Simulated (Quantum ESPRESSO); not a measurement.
# AlP under biaxial strain, [111] free, part 2 of 3

How do the gap, the valleys and the masses of AlP change in a film strained to its substrate, grown along [111]? The cell was relaxed beforehand at this level; its volume lies 3.1 % over that of the starting entry.

Quantum ESPRESSO 7.5; DFT PBE, scalar-relativistic, plane waves, PseudoDojo norm-conserving pseudopotentials, table sr-pbe-0.4.1-standard.

So far, gap (eV): step 4 (band edges, strain +0 %) 1.63; step 6 (strain -0.005) 1.59; step 8 (strain 0.005) 1.60.

The database entry behind the starting cell differs from later determinations by our own check (0.1 to 0.3 % short, probably kX units), so it need not match the best structure at ambient conditions.

### 9. Cell, strain -1 %

The cell differs from the one that the last finished run ended in (α 60.3 → 59.3°, β 60.3 → 59.3°, γ 60.3 → 59.3°).

Input file relax.in:

```
&control
   calculation = 'relax'
   prefix = 'x'
   outdir = './tmp'
   pseudo_dir = './pseudo'
   tprnfor = .true.
   tstress = .true.
   forc_conv_thr = 1.5d-04
   etot_conv_thr = 1.0d-06
   nstep = 40
/
&system
   ibrav = 0
   nat = 2
   ntyp = 2
   ecutwfc = 44.0
   occupations = 'smearing'
   smearing = 'gaussian'
   degauss = 0.001
/
&electrons
   conv_thr = 1.0d-10
   mixing_beta = 0.7
   electron_maxstep = 100
/
&ions
/
ATOMIC_SPECIES
 Al     26.9815  Al.upf
 P      30.9738  P.upf
CELL_PARAMETERS angstrom
     0.027936075    2.753630606    2.753630606
     2.753630606    0.027936075    2.753630606
     2.753630606    2.753630606    0.027936075
ATOMIC_POSITIONS crystal
 Al     0.000000000   0.000000000   0.000000000
 P      0.750000000   0.750000000   0.750000000
K_POINTS automatic
 8 8 8 0 0 0
```

On the command line:

```sh
> OMP_NUM_THREADS=1 mpirun -n 4 pw.x -nk 4 -in relax.in > relax.out
```

What it wrote:

```text
[banner, memory and clock lines left out]
Program PWSCF v.7.5

     Message from routine setup:
     using ibrav=0 with symmetry is DISCOURAGED, use correct ibrav instead

     G-vector sticks info

     bravais-lattice index     =            0
     lattice parameter (alat)  =       7.3592  a.u.
     unit-cell volume          =     277.5135 (a.u.)^3
     number of atoms/cell      =            2
     number of atomic types    =            2
[...]
bfgs converged in   5 scf cycles and   4 bfgs steps
     (criteria: energy <  1.0E-06 Ry, force <  1.5E-04 Ry/Bohr)

     End of BFGS Geometry Optimization

     Final energy             =     -18.5771914139 Ry

     File ./tmp/x.bfgs deleted, as requested
Begin final coordinates

ATOMIC_POSITIONS (crystal)
Al              -0.0007525587       -0.0007525587       -0.0007525587
P                0.7507525587        0.7507525587        0.7507525587
End final coordinates

     XML data file, charge density, pseudopotentials, collected wavefunctions
[key lines of the parts left out:]
!    total energy              =     -18.57719141 Ry
the Fermi energy is     6.1008 ev
convergence has been achieved in   3 iterations
```

Elapsed: 6.9 s, on 4 MPI ranks of Arm Neoverse V2, shared host; peak memory 0.21 GiB; 27 s of CPU time.

Step by step:

```
step  energy less that of the first step (eV)  largest force (eV/Å)
   1                                   0.0000                0.1400
   2                                  -0.0006                0.0849
   3                                  -0.0010                0.0229
   4                                  -0.0010                0.0003
   5                                  -0.0010                0.0002
```

Final coordinates:

```
CELL_PARAMETERS angstrom
0.02794 2.75363 2.75363
2.75363 0.02794 2.75363
2.75363 2.75363 0.02794
ATOMIC_POSITIONS crystal
Al 0.99925 0.99925 0.99925
P 0.75075 0.75075 0.75075
```

With a free strain of +0.52 %, built into this cell, the stress on the free axis is gone.

### 10. Band edges, strain -1 %

Input file bands.in:

```
&control
  verbosity = 'high'
   calculation = 'bands'
   prefix = 'x'
   outdir = './tmp'
   pseudo_dir = './pseudo'
/
&system
  nbnd = 12
   ibrav = 0
   nat = 2
   ntyp = 2
   ecutwfc = 44.0
   occupations = 'smearing'
   smearing = 'gaussian'
   degauss = 0.001
/
&electrons
  diago_full_acc = .true.
  diago_thr_init = 1.0d-9
   conv_thr = 1.0d-10
   mixing_beta = 0.7
   electron_maxstep = 100
/
ATOMIC_SPECIES
 Al     26.9815  Al.upf
 P      30.9738  P.upf
CELL_PARAMETERS angstrom
     0.027936075    2.753630606    2.753630606
     2.753630606    0.027936075    2.753630606
     2.753630606    2.753630606    0.027936075
ATOMIC_POSITIONS crystal
 Al    -0.000752559  -0.000752559  -0.000752559
 P      0.750752559   0.750752559   0.750752559
K_POINTS crystal
 159
   0.000000000  0.500000000  0.500000000 1
   0.000177847  0.517530157  0.517530157 1
   0.017530157  0.500177847  0.517530157 1
   0.017530157  0.517530157  0.500177847 1
   0.012521449  0.512521449  0.524791386 1
  -0.012269936  0.512269936  0.500000000 1
   0.012521449  0.524791386  0.512521449 1
  -0.012269936  0.500000000  0.512269936 1
      [... 151 more points cut here ...]
```

On the command line:

```sh
> OMP_NUM_THREADS=1 mpirun -n 4 pw.x -nk 4 -in bands.in > bands.out
```

What it wrote:

```text
[banner, memory and clock lines left out]
Program PWSCF v.7.5

     Atomic positions and unit cell read from directory:
     ./tmp/x.save/

     Message from routine setup:
     using ibrav=0 with symmetry is DISCOURAGED, use correct ibrav instead

     G-vector sticks info

     bravais-lattice index     =            0
     lattice parameter (alat)  =       7.3592  a.u.
     unit-cell volume          =     277.5135 (a.u.)^3
     number of atoms/cell      =            2
     number of atomic types    =            2
     number of electrons       =         8.00
[...]
16.8248  17.0109  17.0310  17.6576

          k = 0.7108 0.0212-0.0036 (  1367 PWs)   bands (ev):

    -4.2132  -0.3350   2.7773   2.8985   6.5462   7.4378  15.7777  15.8732
    16.5705  16.8903  17.2009  17.7959

          k = 0.7108-0.0036 0.0212 (  1367 PWs)   bands (ev):

    -4.2132  -0.3350   2.7773   2.8985   6.5462   7.4378  15.7777  15.8732
    16.5705  16.8903  17.2009  17.7959

     [... levels at further points cut ...]
          k = 0.0737 0.0164-0.0290 (  1384 PWs)   bands (ev):

    -6.4690   4.5934   4.7888   4.9027   8.3845   9.3847   9.5950   9.7020
    13.3773  13.7308  15.3976  17.0864

     XML data file, pseudopotentials, collected wavefunctions
```

Elapsed: 7.3 s, on 4 MPI ranks; peak memory 0.21 GiB; 29 s of CPU time.

Principal masses from central differences at 0.008 and 0.03 1/Å; none where several bands meet, where no mass tensor could be fitted or where the gap at the point is too small for a parabola; 0.04 and 0.08 1/Å away from Γ, extrapolated to zero step, since the plane-wave count jumps with k; further search points (duplicates, points on the flank of a listed extremum, points without a mass tensor) are left out. Band extrema:

```csv
band,point,k1,k2,k3,valleys in the zone,degeneracy,E - E_VBM (eV),direct gap there (eV),m1 (m_e),m2 (m_e),m3 (m_e),DOS mass of one valley (m_e),conductivity mass (m_e),non-parabolicity (1/eV)
conduction,X,0,0.5,0.5,3,1,1.546,3.611,0.222,0.286,0.793,0.369,0.324,-
valence,Γ,0,0,0,1,2,0,3.131,-,-,-,-,-,-
```

The gap is 1.546 eV, -79 meV against the first member of the series.

### 11. Cell, strain +1 %

The cell differs from the one that the last finished run ended in (α 59.3 → 60.7°, β 59.3 → 60.7°, γ 59.3 → 60.7°).

Edit relax.in of step 9 so:

```diff
@@ -31,5 +31,5 @@
 CELL_PARAMETERS angstrom
-     0.027936075    2.753630606    2.753630606
-     2.753630606    0.027936075    2.753630606
-     2.753630606    2.753630606    0.027936075
+    -0.027446612    2.753312455    2.753312455
+     2.753312455   -0.027446612    2.753312455
+     2.753312455    2.753312455   -0.027446612
 ATOMIC_POSITIONS crystal
```

On the command line:

```sh
> OMP_NUM_THREADS=1 mpirun -n 4 pw.x -nk 4 -in relax.in > relax.out
```

What it wrote:

```text
[banner, memory and clock lines left out]
Program PWSCF v.7.5

     Message from routine setup:
     using ibrav=0 with symmetry is DISCOURAGED, use correct ibrav instead

     G-vector sticks info

     bravais-lattice index     =            0
     lattice parameter (alat)  =       7.3583  a.u.
     unit-cell volume          =     285.9162 (a.u.)^3
     number of atoms/cell      =            2
     number of atomic types    =            2
[...]
bfgs converged in   5 scf cycles and   4 bfgs steps
     (criteria: energy <  1.0E-06 Ry, force <  1.5E-04 Ry/Bohr)

     End of BFGS Geometry Optimization

     Final energy             =     -18.5772060529 Ry

     File ./tmp/x.bfgs deleted, as requested
Begin final coordinates

ATOMIC_POSITIONS (crystal)
Al               0.0007064710        0.0007064710        0.0007064710
P                0.7492935290        0.7492935290        0.7492935290
End final coordinates

     XML data file, charge density, pseudopotentials, collected wavefunctions
[key lines of the parts left out:]
!    total energy              =     -18.57720605 Ry
the Fermi energy is     5.7627 ev
convergence has been achieved in   2 iterations
```

Elapsed: 6.8 s, on 4 MPI ranks; peak memory 0.21 GiB; 27 s of CPU time.

With a free strain of -0.50 %, built into this cell, the stress on the free axis is gone.

### 12. Band edges, strain +1 %

Input file bands.in:

```
&control
  verbosity = 'high'
   calculation = 'bands'
   prefix = 'x'
   outdir = './tmp'
   pseudo_dir = './pseudo'
/
&system
  nbnd = 12
   ibrav = 0
   nat = 2
   ntyp = 2
   ecutwfc = 44.0
   occupations = 'smearing'
   smearing = 'gaussian'
   degauss = 0.001
/
&electrons
  diago_full_acc = .true.
  diago_thr_init = 1.0d-9
   conv_thr = 1.0d-10
   mixing_beta = 0.7
   electron_maxstep = 100
/
ATOMIC_SPECIES
 Al     26.9815  Al.upf
 P      30.9738  P.upf
CELL_PARAMETERS angstrom
    -0.027446612    2.753312455    2.753312455
     2.753312455   -0.027446612    2.753312455
     2.753312455    2.753312455   -0.027446612
ATOMIC_POSITIONS crystal
 Al     0.000706471   0.000706471   0.000706471
 P      0.749293529   0.749293529   0.749293529
K_POINTS crystal
 106
   0.000000000  0.500000000  0.500000000 1
  -0.000174731  0.517528131  0.517528131 1
   0.017528131  0.499825269  0.517528131 1
   0.017528131  0.517528131  0.499825269 1
   0.012270707  0.512270707  0.524788521 1
  -0.012517814  0.512517814  0.500000000 1
   0.012270707  0.524788521  0.512270707 1
  -0.012517814  0.500000000  0.512517814 1
      [... 98 more points cut here ...]
```

On the command line:

```sh
> OMP_NUM_THREADS=1 mpirun -n 4 pw.x -nk 4 -in bands.in > bands.out
```

What it wrote:

```text
[banner, memory and clock lines left out]
Program PWSCF v.7.5

     Atomic positions and unit cell read from directory:
     ./tmp/x.save/

     Message from routine setup:
     using ibrav=0 with symmetry is DISCOURAGED, use correct ibrav instead

     G-vector sticks info

     bravais-lattice index     =            0
     lattice parameter (alat)  =       7.3583  a.u.
     unit-cell volume          =     285.9162 (a.u.)^3
     number of atoms/cell      =            2
     number of atomic types    =            2
     number of electrons       =         8.00
[...]
16.2246  16.6139  16.6176  17.2689

          k = 0.7037 0.0283 0.0035 (  1403 PWs)   bands (ev):

    -4.4267  -0.5155   2.5629   2.6768   6.3233   7.1648  15.2462  15.3468
    16.0594  16.4938  16.7184  17.4026

          k = 0.7037 0.0035 0.0283 (  1403 PWs)   bands (ev):

    -4.4267  -0.5155   2.5629   2.6768   6.3233   7.1648  15.2462  15.3468
    16.0594  16.4938  16.7184  17.4026

     [... levels at further points cut ...]
          k = 0.0107-0.0107-0.0107 (  1417 PWs)   bands (ev):

    -6.6261   4.5925   4.6137   4.7233   7.6042   9.0990   9.1014   9.2916
    13.4090  13.4097  14.6880  16.7392

     XML data file, pseudopotentials, collected wavefunctions
```

Run time: 5.1 s. Hardware: 4 MPI ranks; peak memory 0.21 GiB; 20 s of CPU time.

Principal masses from central differences at 0.008 and 0.03 1/Å; none where several bands meet, where no mass tensor could be fitted or where the gap at the point is too small for a parabola; 0.04 and 0.08 1/Å away from Γ, extrapolated to zero step, since the plane-wave count jumps with k. Band extrema:

```csv
band,point,k1,k2,k3,valleys in the zone,degeneracy,E - E_VBM (eV),direct gap there (eV),m1 (m_e),m2 (m_e),m3 (m_e),DOS mass of one valley (m_e),conductivity mass (m_e),non-parabolicity (1/eV)
conduction,X,0,0.5,0.5,3,1,1.571,3.61,0.226,0.292,0.821,0.378,0.331,-
valence,Γ,0,0,0,1,1,0,2.856,0.138,1.39,1.39,0.644,0.345,-
```

The gap is 1.571 eV, -54 meV against the first member of the series.

### 13. Cell, strain -1.5 %

The cell differs from the one that the last finished run ended in (α 60.7 → 59.0°, β 60.7 → 59.0°, γ 60.7 → 59.0°; other edges change by under 0.2 %).

Edit relax.in of step 11 so:

```diff
@@ -31,5 +31,5 @@
 CELL_PARAMETERS angstrom
-    -0.027446612    2.753312455    2.753312455
-     2.753312455   -0.027446612    2.753312455
-     2.753312455    2.753312455   -0.027446612
+     0.042087660    2.754016057    2.754016057
+     2.754016057    0.042087660    2.754016057
+     2.754016057    2.754016057    0.042087660
 ATOMIC_POSITIONS crystal
```

On the command line:

```sh
> OMP_NUM_THREADS=1 mpirun -n 4 pw.x -nk 4 -in relax.in > relax.out
```

What it wrote:

```text
[banner, memory and clock lines left out]
Program PWSCF v.7.5

     Message from routine setup:
     using ibrav=0 with symmetry is DISCOURAGED, use correct ibrav instead

     G-vector sticks info

     bravais-lattice index     =            0
     lattice parameter (alat)  =       7.3605  a.u.
     unit-cell volume          =     275.4580 (a.u.)^3
     number of atoms/cell      =            2
     number of atomic types    =            2
[...]
bfgs converged in   5 scf cycles and   4 bfgs steps
     (criteria: energy <  1.0E-06 Ry, force <  1.5E-04 Ry/Bohr)

     End of BFGS Geometry Optimization

     Final energy             =     -18.5767355037 Ry

     File ./tmp/x.bfgs deleted, as requested
Begin final coordinates

ATOMIC_POSITIONS (crystal)
Al              -0.0011452292       -0.0011452292       -0.0011452292
P                0.7511452292        0.7511452292        0.7511452292
End final coordinates

     XML data file, charge density, pseudopotentials, collected wavefunctions
[key lines of the parts left out:]
!    total energy              =     -18.57673550 Ry
the Fermi energy is     6.1756 ev
convergence has been achieved in   3 iterations
```

The job ended after 7.1 s (4 MPI ranks; peak memory 0.21 GiB).

With a free strain of +0.79 %, built into this cell, the stress on the free axis is gone.

### 14. Band edges, strain -1.5 %

Input file bands.in:

```
&control
  verbosity = 'high'
   calculation = 'bands'
   prefix = 'x'
   outdir = './tmp'
   pseudo_dir = './pseudo'
/
&system
  nbnd = 12
   ibrav = 0
   nat = 2
   ntyp = 2
   ecutwfc = 44.0
   occupations = 'smearing'
   smearing = 'gaussian'
   degauss = 0.001
/
&electrons
  diago_full_acc = .true.
  diago_thr_init = 1.0d-9
   conv_thr = 1.0d-10
   mixing_beta = 0.7
   electron_maxstep = 100
/
ATOMIC_SPECIES
 Al     26.9815  Al.upf
 P      30.9738  P.upf
CELL_PARAMETERS angstrom
     0.042087660    2.754016057    2.754016057
     2.754016057    0.042087660    2.754016057
     2.754016057    2.754016057    0.042087660
ATOMIC_POSITIONS crystal
 Al    -0.001145229  -0.001145229  -0.001145229
 P      0.751145229   0.751145229   0.751145229
K_POINTS crystal
 159
   0.000000000  0.500000000  0.500000000 1
   0.000267938  0.517532611  0.517532611 1
   0.017532611  0.500267938  0.517532611 1
   0.017532611  0.517532611  0.500267938 1
   0.012586889  0.512586889  0.524794856 1
  -0.012207967  0.512207967  0.500000000 1
   0.012586889  0.524794856  0.512586889 1
  -0.012207967  0.500000000  0.512207967 1
      [... 151 more points cut here ...]
```

On the command line:

```sh
> OMP_NUM_THREADS=1 mpirun -n 4 pw.x -nk 4 -in bands.in > bands.out
```

What it wrote:

```text
[banner, memory and clock lines left out]
Program PWSCF v.7.5

     Atomic positions and unit cell read from directory:
     ./tmp/x.save/

     Message from routine setup:
     using ibrav=0 with symmetry is DISCOURAGED, use correct ibrav instead

     G-vector sticks info

     bravais-lattice index     =            0
     lattice parameter (alat)  =       7.3605  a.u.
     unit-cell volume          =     275.4580 (a.u.)^3
     number of atoms/cell      =            2
     number of atomic types    =            2
     number of electrons       =         8.00
[...]
16.9838  17.0946  17.1470  17.7785

          k = 0.7127 0.0194-0.0054 (  1357 PWs)   bands (ev):

    -4.1579  -0.2882   2.8026   2.9872   6.5949   7.5150  15.8786  15.9959
    16.7091  16.9813  17.3297  17.9173

          k = 0.7127-0.0054 0.0194 (  1357 PWs)   bands (ev):

    -4.1579  -0.2882   2.8026   2.9872   6.5949   7.5150  15.8786  15.9959
    16.7091  16.9813  17.3297  17.9173

     [... levels at further points cut ...]
          k = 0.0734 0.0161-0.0290 (  1369 PWs)   bands (ev):

    -6.4404   4.6669   4.8433   4.9971   8.4709   9.4686   9.6855   9.8162
    13.4603  13.8120  15.5216  17.1885

     XML data file, pseudopotentials, collected wavefunctions
```

Wall time 7.3 s (4 MPI ranks); peak memory 0.21 GiB; 29 s of CPU time.

Principal masses from central differences at 0.008 and 0.03 1/Å; none where several bands meet, where no mass tensor could be fitted or where the gap at the point is too small for a parabola; 0.04 and 0.08 1/Å away from Γ, extrapolated to zero step, since the plane-wave count jumps with k; further search points (duplicates, points on the flank of a listed extremum, points without a mass tensor) are left out. Band extrema:

```csv
band,point,k1,k2,k3,valleys in the zone,degeneracy,E - E_VBM (eV),direct gap there (eV),m1 (m_e),m2 (m_e),m3 (m_e),DOS mass of one valley (m_e),conductivity mass (m_e),non-parabolicity (1/eV)
conduction,X,0,0.5,0.5,3,1,1.499,3.57,0.211,0.305,0.785,0.37,0.323,-
valence,Γ,0,0,0,1,2,0,3.139,-,-,-,-,-,-
```

The gap is 1.499 eV, -126 meV against the first member of the series.

### 15. Cell, strain +1.5 %

The cell differs from the one that the last finished run ended in (α 59.0 → 61.0°, β 59.0 → 61.0°, γ 59.0 → 61.0°).

Edit relax.in of step 13 so:

```diff
@@ -31,5 +31,5 @@
 CELL_PARAMETERS angstrom
-     0.042087660    2.754016057    2.754016057
-     2.754016057    0.042087660    2.754016057
-     2.754016057    2.754016057    0.042087660
+    -0.041047552    2.753477649    2.753477649
+     2.753477649   -0.041047552    2.753477649
+     2.753477649    2.753477649   -0.041047552
 ATOMIC_POSITIONS crystal
```

On the command line:

```sh
> OMP_NUM_THREADS=1 mpirun -n 4 pw.x -nk 4 -in relax.in > relax.out
```

What it wrote:

```text
[banner, memory and clock lines left out]
Program PWSCF v.7.5

     Message from routine setup:
     using ibrav=0 with symmetry is DISCOURAGED, use correct ibrav instead

     G-vector sticks info

     bravais-lattice index     =            0
     lattice parameter (alat)  =       7.3590  a.u.
     unit-cell volume          =     288.0547 (a.u.)^3
     number of atoms/cell      =            2
     number of atomic types    =            2
[...]
bfgs converged in   5 scf cycles and   4 bfgs steps
     (criteria: energy <  1.0E-06 Ry, force <  1.5E-04 Ry/Bohr)

     End of BFGS Geometry Optimization

     Final energy             =     -18.5767795447 Ry

     File ./tmp/x.bfgs deleted, as requested
Begin final coordinates

ATOMIC_POSITIONS (crystal)
Al               0.0010435744        0.0010435744        0.0010435744
P                0.7489564256        0.7489564256        0.7489564256
End final coordinates

     XML data file, charge density, pseudopotentials, collected wavefunctions
[key lines of the parts left out:]
!    total energy              =     -18.57677954 Ry
the Fermi energy is     5.6768 ev
convergence has been achieved in   3 iterations
```

The job ended after 7.1 s (4 MPI ranks; peak memory 0.21 GiB).

With a free strain of -0.74 %, built into this cell, the stress on the free axis is gone.

(Part 2 of 3 ends here.)

[Launcher and loader lines and one remark on files are left out of these logs.]

[Logs are printed without paths, hosts, clocks, repeated set-up lines and the standing remarks that a program may print on its own settings, such as how far it seeks lower states.]

[Hosts, paths, dates, database ids (printed as entryN), source tags and the programs' standing remarks are cut or masked in the printed files.]
